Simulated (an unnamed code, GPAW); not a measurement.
# Optical response of a layer of Te2Mo (model structure)

Wanted: the polarisability per area and the absorbance of a Te2Mo (model structure) sheet. The structure is a model built here, which may or may not match a known phase. The cell is first relaxed with the unnamed code.

Calculated with GPAW 26.7.0; DFT, PBE, plane-wave PAW (GPAW data sets), scalar-relativistic, RPA, optical limit.

Most raw output is cut from this account.

### Step 1. Starting point

The cell holds 3 atoms: 2 Te and 1 Mo. Its edges and angles: a = 3.594 Å, b = 3.594 Å, c = 30.959 Å, α = 90.0°, β = 90.0°, γ = 120.0°. All Se replaced by Te in a single layer of MoSe2. Vacuum lies along c. The height across the vacuum is the one that the program set for its solve, not the one typed.

### Step 2. Relaxation

The structure was built or cut out here, so it is relaxed before any spectrum is computed.

This step: DFT, PBE, plane-wave PAW, default files, scalar-relativistic, relaxation (unnamed code).

input.yaml

```yaml
crystal:
  lattice:
    - [3.5941655863, -2.9e-09, 0.0]
    - [-1.7970827907, 3.1126387046, 0.0]
    - [0.0, 0.0, 19.30763106]
  atoms:
    - { symbol: Te, position: [0.3333333333, 0.6666666667, 0.59274755] }
    - { symbol: Te, position: [0.3333333333, 0.6666666667, 0.40734783] }
    - { symbol: Mo, position: [0.0, 0.0, 0.50004769] }
  periodic: [true, true, false]
kpoints:
  mp_grid: { grid: [7, 7, 1] }
scf:
  occupations: { method: fermi_dirac, width: 0.05 }
hamiltonian:
  xc: pbe
output:
  forces: true
  stress: true
relax:
  f_tol: 0.02
  max_steps: 50
  cell: {}
```

Started as:

```console
> dft run input.yaml --threads 1 --pin off --max-ram 4096MiB --backend cpu --events-out ev --progress --plain --runs-dir out
```

Run time: 30 s. Hardware: 1 thread of Arm Neoverse V1, shared host; peak memory 0.47 GiB.

With the open boundary the program solves in a cell lengthened to 31.0 Å along the normal; volumes below are of that cell.

Step by step:

```csv
step,energy less that of the first step (eV),largest force component (eV/Å),volume (Å³)
1,0.0000,0.0505,346.35
2,-0.0040,0.2303,336.80
3,-0.0087,0.0131,338.65
4,-0.0087,0.0003,338.82
5*,-0.0084,0.0003,338.82
```

Relaxation steps marked * repeat the geometry before them on a plane-wave basis chosen anew for their cell, so energy and pressure can jump there.

The run keeps the 12 symmetry operations that it works with, so distortions that break them were not tested.

```csv
cell as run,before,after,change
a (Å),3.594,3.555,-1.1 %
b (Å),3.594,3.555,-1.1 %
```

The atoms that moved most (Å, along periodic axes as changes of fractional coordinates times the final cell, across vacuum about the mean position):

```csv
atom,dx,dy,dz,length
Te2,0.000,0.000,-0.018,0.018
Te1,0.000,0.000,0.018,0.018
```

The relaxed structure:

```xyz
3
Lattice="3.5548 0.0000 0.0000 -1.7774 3.0786 0.0000 0.0000 0.0000 30.9593" Properties=species:S:1:pos:R:3
Te    0.0000    2.0524   11.4627
Te    0.0000    2.0524    7.8468
Mo    0.0000    0.0000    9.6547
```

The relaxation ends with a largest force component of 3.3e-4 eV/Å.

### Step 3. Ground state

First the ground state: is it a metal or has it a gap?

This step: DFT, PBE, plane-wave PAW (GPAW data sets), scalar-relativistic, ground state (GPAW 26.7.0).

The cell differs from the one that the last finished run ended in (c 30.959 → 19.308 Å).

gs.py

```python
from ase import Atoms
from ase.dft.bandgap import bandgap
from gpaw import GPAW, PW, FermiDirac

atoms = Atoms(['Te', 'Te', 'Mo'],
              cell=[[3.554848170529, -0.000000002814, 0.000000000000],
                    [-1.777424082827, 3.078588823682, 0.000000000000],
                    [0.000000000000, 0.000000000000, 19.307631060000]],
              scaled_positions=[[0.333333333333, 0.666666666667, 0.593638930200],
                                [0.333333333333, 0.666666666667, 0.406361069800],
                                [0.000000000000, 0.000000000000, 0.500000000000]],
              pbc=[True, True, False])
atoms.calc = GPAW(mode=PW(500), xc='PBE', kpts={'size': (7, 7, 1), 'gamma': True},
                  occupations=FermiDirac(0.05), maxiter=150, txt='gs.txt')
print('energy (eV)', atoms.get_potential_energy())
print('Fermi level (eV)', atoms.calc.get_fermi_level())
print('valence electrons', atoms.calc.get_number_of_electrons())
print('gap (eV)', bandgap(atoms.calc, output=None)[0])
print('direct gap (eV)', bandgap(atoms.calc, direct=True, output=None)[0])
atoms.calc.write('gs.gpw')
```

Started as:

```console
> OMP_NUM_THREADS=1 python gs.py
```

Numbers from this step:

```
energy                 : -18.52 eV
Fermi energy           : 0.2182 eV
gap on the k-mesh      : 1.378 eV
direct gap on the mesh : 1.378 eV
electrons              : 26
```

There is a gap, 1.38 eV on this mesh (points off the mesh can give less), so no carriers' term is needed.

### Step 4. Bands for the response

At the fixed density, many empty bands are solved on the mesh of the response, since the spectrum sums over them.

This step: DFT, PBE, plane-wave PAW (GPAW data sets), scalar-relativistic, bands at fixed density (GPAW 26.7.0).

nscf.py

```python
from ase.dft.bandgap import bandgap
from gpaw import GPAW, FermiDirac

calc = GPAW('gs.gpw').fixed_density(kpts={'size': (18, 18, 1), 'gamma': True}, nbands=55, convergence={'bands': 49},
                                    occupations=FermiDirac(0.001), txt='nscf.txt')
print('gap (eV)', bandgap(calc, output=None)[0])
print('direct gap (eV)', bandgap(calc, direct=True, output=None)[0])
print('top band over the Fermi level (eV)', min(calc.get_eigenvalues(kpt=k)[48] for k in range(len(calc.get_ibz_k_points()))) - calc.get_fermi_level())
calc.write('full.gpw', mode='all')
```

Started as:

```console
> OMP_NUM_THREADS=1 python nscf.py
```

Read-outs, printed or worked out from the files:

- gap on the k-mesh: 1.066 eV
- direct gap on the mesh: 1.066 eV

### Step 5. Dielectric function, RPA

Local fields let the induced charge screen the field inside the cell, which as a rule lowers ε, most along directions where the density is uneven.

This step: DFT, PBE, plane-wave PAW (GPAW data sets), scalar-relativistic, RPA, optical limit (GPAW 26.7.0).

df.py

```python
from gpaw.response.df import DielectricFunction

df = DielectricFunction('full.gpw', frequencies={'type': 'nonlinear', 'domega0': 0.03, 'omega2': 8},
                        ecut=60,
                        eta=0.2,
                        nbands=49,
                        truncation='2D',
                        txt='df.txt')
for direction in ['x', 'z']:
    df.get_polarizability(xc='RPA', direction=direction, filename=f'df_{direction}.csv')
```

Started as:

```console
> OMP_NUM_THREADS=1 python df.py
```

Read-outs, printed or worked out from the files:

| Item | Value |
| --- | --- |
| static polarisability along x | 9.333 Å |

Some rows of df_x.csv (energy; Re and Im without local fields; Re and Im with them):

```text
0.000000, 9.958256, -0.000000, 9.333413, -0.000000
0.460735, 10.376608, 0.426186, 9.700901, 0.369789
0.943989, 12.041695, 1.870480, 11.158590, 1.536662
1.451455, 12.353048, 5.920679, 11.943188, 4.934925
1.984998, 7.262368, 8.196695, 7.485101, 8.307589
2.546682, 7.542951, 9.220258, 7.197802, 9.136518
3.138794, 1.893420, 11.057740, 1.576955, 11.241649
3.763875, -1.038299, 7.846213, -1.336635, 7.163859
4.424758, -0.573155, 7.090569, -0.461399, 6.173926
5.124608, -4.152206, 5.077342, -3.598553, 5.395610
5.866977, -2.116119, 2.292889, -2.137765, 2.353049
6.655862, -0.818386, 1.913963, -0.993909, 1.900099
7.495775, 0.272832, 2.155249, -0.011808, 1.829475
8.391833, -0.458320, 3.716392, -0.307410, 3.108191
9.349861, -1.765551, 2.465060, -1.538843, 2.299186
10.376517, -1.644543, 1.391524, -1.505542, 1.277208
11.479449, -1.465647, 1.021699, -1.359223, 0.959291
12.667487, -1.346778, 0.907153, -1.134629, 0.839777
13.950874, -1.169776, 0.623202, -0.959574, 0.584740
```

The absorbance of the free sheet, E ∥ x has structure finer than the step of the table below, so its rows give means over 0.5 eV, whole bins alone (the curve runs from 0 to 15.0 eV). Peaks (eV: height): 3.14: 18.2, 4.93: 17.2, 8.58: 15.1.

Sum at mesh points, not converged in k; values under the direct gap are tails of Lorentzian lines. Table of absorbance of the free sheet, E ∥ x by photon energy; means over each step:

```csv
photon energy (eV),"absorbance of the free sheet, E ∥ x (%)"
0.5,0.157
1.0,1.33
1.5,5.29
2.0,9.55
2.5,12.6
3.0,17.5
3.5,16.4
4.0,13.9
4.5,15.0
5.0,15.8
5.5,9.70
6.0,7.55
6.5,7.19
7.0,7.00
7.5,8.18
8.0,11.4
8.5,14.4
9.0,13.1
9.5,11.6
10.0,9.73
10.5,7.88
11.0,8.23
11.5,6.64
12.0,6.59
12.5,6.60
13.0,5.87
13.5,5.39
14.0,4.76
14.5,4.38
```

Sum at mesh points, not converged in k; values under the direct gap are tails of Lorentzian lines. The Im polarisability per area by photon energy; read off at these points:

```csv
photon energy (eV),E ∥ x (Å),E ∥ z (Å)
0.00,0,0
0.50,0.414,4.8e-4
1.00,1.87,0.00102
1.50,5.46,0.00174
1.80,9.07,0.00250
2.00,8.24,0.00332
2.50,8.83,0.00829
3.00,11.5,0.0115
3.50,9.09,0.0137
4.00,6.43,0.0193
4.50,6.22,0.0188
4.89,6.72,0.0286
5.00,6.39,0.0375
5.50,2.94,0.0631
6.00,2.12,0.0670
6.50,1.90,0.0762
7.00,1.66,0.0711
7.50,1.84,0.0845
8.00,2.49,0.105
8.50,3.22,0.105
8.58,3.28,0.104
9.00,2.64,0.0973
9.50,2.18,0.132
10.00,1.70,0.149
10.50,1.27,0.134
11.00,1.33,0.126
11.50,0.947,0.174
12.00,0.939,0.197
12.50,0.901,0.181
13.00,0.741,0.220
13.50,0.669,0.274
14.00,0.577,0.268
14.50,0.487,0.272
```

### Step 6. What came out

- static polarisability along x: 9.33 Å

**Reading.** At this level (PBE, RPA) the Te2Mo sheet has a static in-plane polarisability of 9.33 Å and absorbs 10.1 % of green light at normal incidence. On the mesh the gap is 1.07 eV and the least direct gap 1.07 eV. Excitons and phonon-assisted transitions are missing; PBE gaps are as a rule too small, which pulls the onset down and the polarisability up. Spin-orbit coupling is left out although heavy atoms are present. GPAW gives the polarisability directly, with the Coulomb interaction cut off across the sheet. In this version of GPAW the matrix elements of the optical limit are incomplete, which can lower ε − 1 by up to a tenth where first-row anions or d states rule, and shift it by more in d metals. The sum runs over mesh points 0.11 Å⁻¹ apart with no interpolation, so peaks are partly noise of the mesh; over so small a direct gap single mesh points weigh heavily, so ε∞, n and their changes from run to run can be far off. Besides steps told in other documents, this task had 1 run with a known fault of program or setting; those not told in a step above aren't shown.

[Machine, clock and banner lines and Python warnings are left out of the logs.]

[Logs are printed without paths, hosts, clocks, repeated set-up lines and the standing remarks that a program may print on its own settings, such as how far it seeks lower states.]

[Hosts, paths, dates, database ids (printed as entryN), source tags and the programs' standing remarks are cut or masked in the printed files.]
